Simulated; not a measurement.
# Calculated records

```
ZnSiAs2 (I-42d): spin-orbit coupling beyond the local functionals
1.0
    -2.80348    2.80348    5.46934
     2.80348   -2.80348    5.46934
     2.80348    2.80348   -5.46934
Zn Si As
2 2 4
Direct
  0.00000 0.00000 0.00000
  0.75000 0.25000 0.50000
  0.50000 0.50000 0.00000
  0.25000 0.75000 0.50000
  0.87500 0.86221 0.48721
  0.13779 0.62500 0.01279
  0.61221 0.12500 0.98721
  0.37500 0.38779 0.51279
# method: DFT, HSE06 with spin-orbit coupling, plane waves, PAW; PAW set soft_1 (and 1 further level or step)
# program: unnamed code
# settings of one run: cutoff 420 eV, 4×4×4 k-mesh, smearing width 0.02 eV, PAW set soft 1
# cost: 2 runs, 5 min in all on 1 × NVIDIA H100 80GB HBM3 (shared by 6 runs) with 3 threads of AMD EPYC 7R13 (Zen 3), shared host (the runs of this entry)
# notes: The program’s warnings: device shed. The cell and positions are those that the Materials Project relaxed with its own functionals (PBE, PBE+U or r2SCAN), kept fixed.
# HSE06: 1.78 eV
# HSE06+SOC: 1.71 eV
```

[Paths, hosts, dates, memory and timing lines, banners, echoed tables and standing remarks are left out of the program output.]

[Logs are printed without paths, hosts, clocks, repeated set-up lines and the standing remarks that a program may print on its own settings, such as how far it seeks lower states.]

[Runs of the session that timed out or met a known fault of the program may be left out.]

[Cells called generated may have been cut or substituted from an entry of the Crystallography Open Database or the Materials Project.]

[Hosts, paths, dates, database ids (printed as entryN), source tags and the programs' standing remarks are cut or masked in the printed files.]
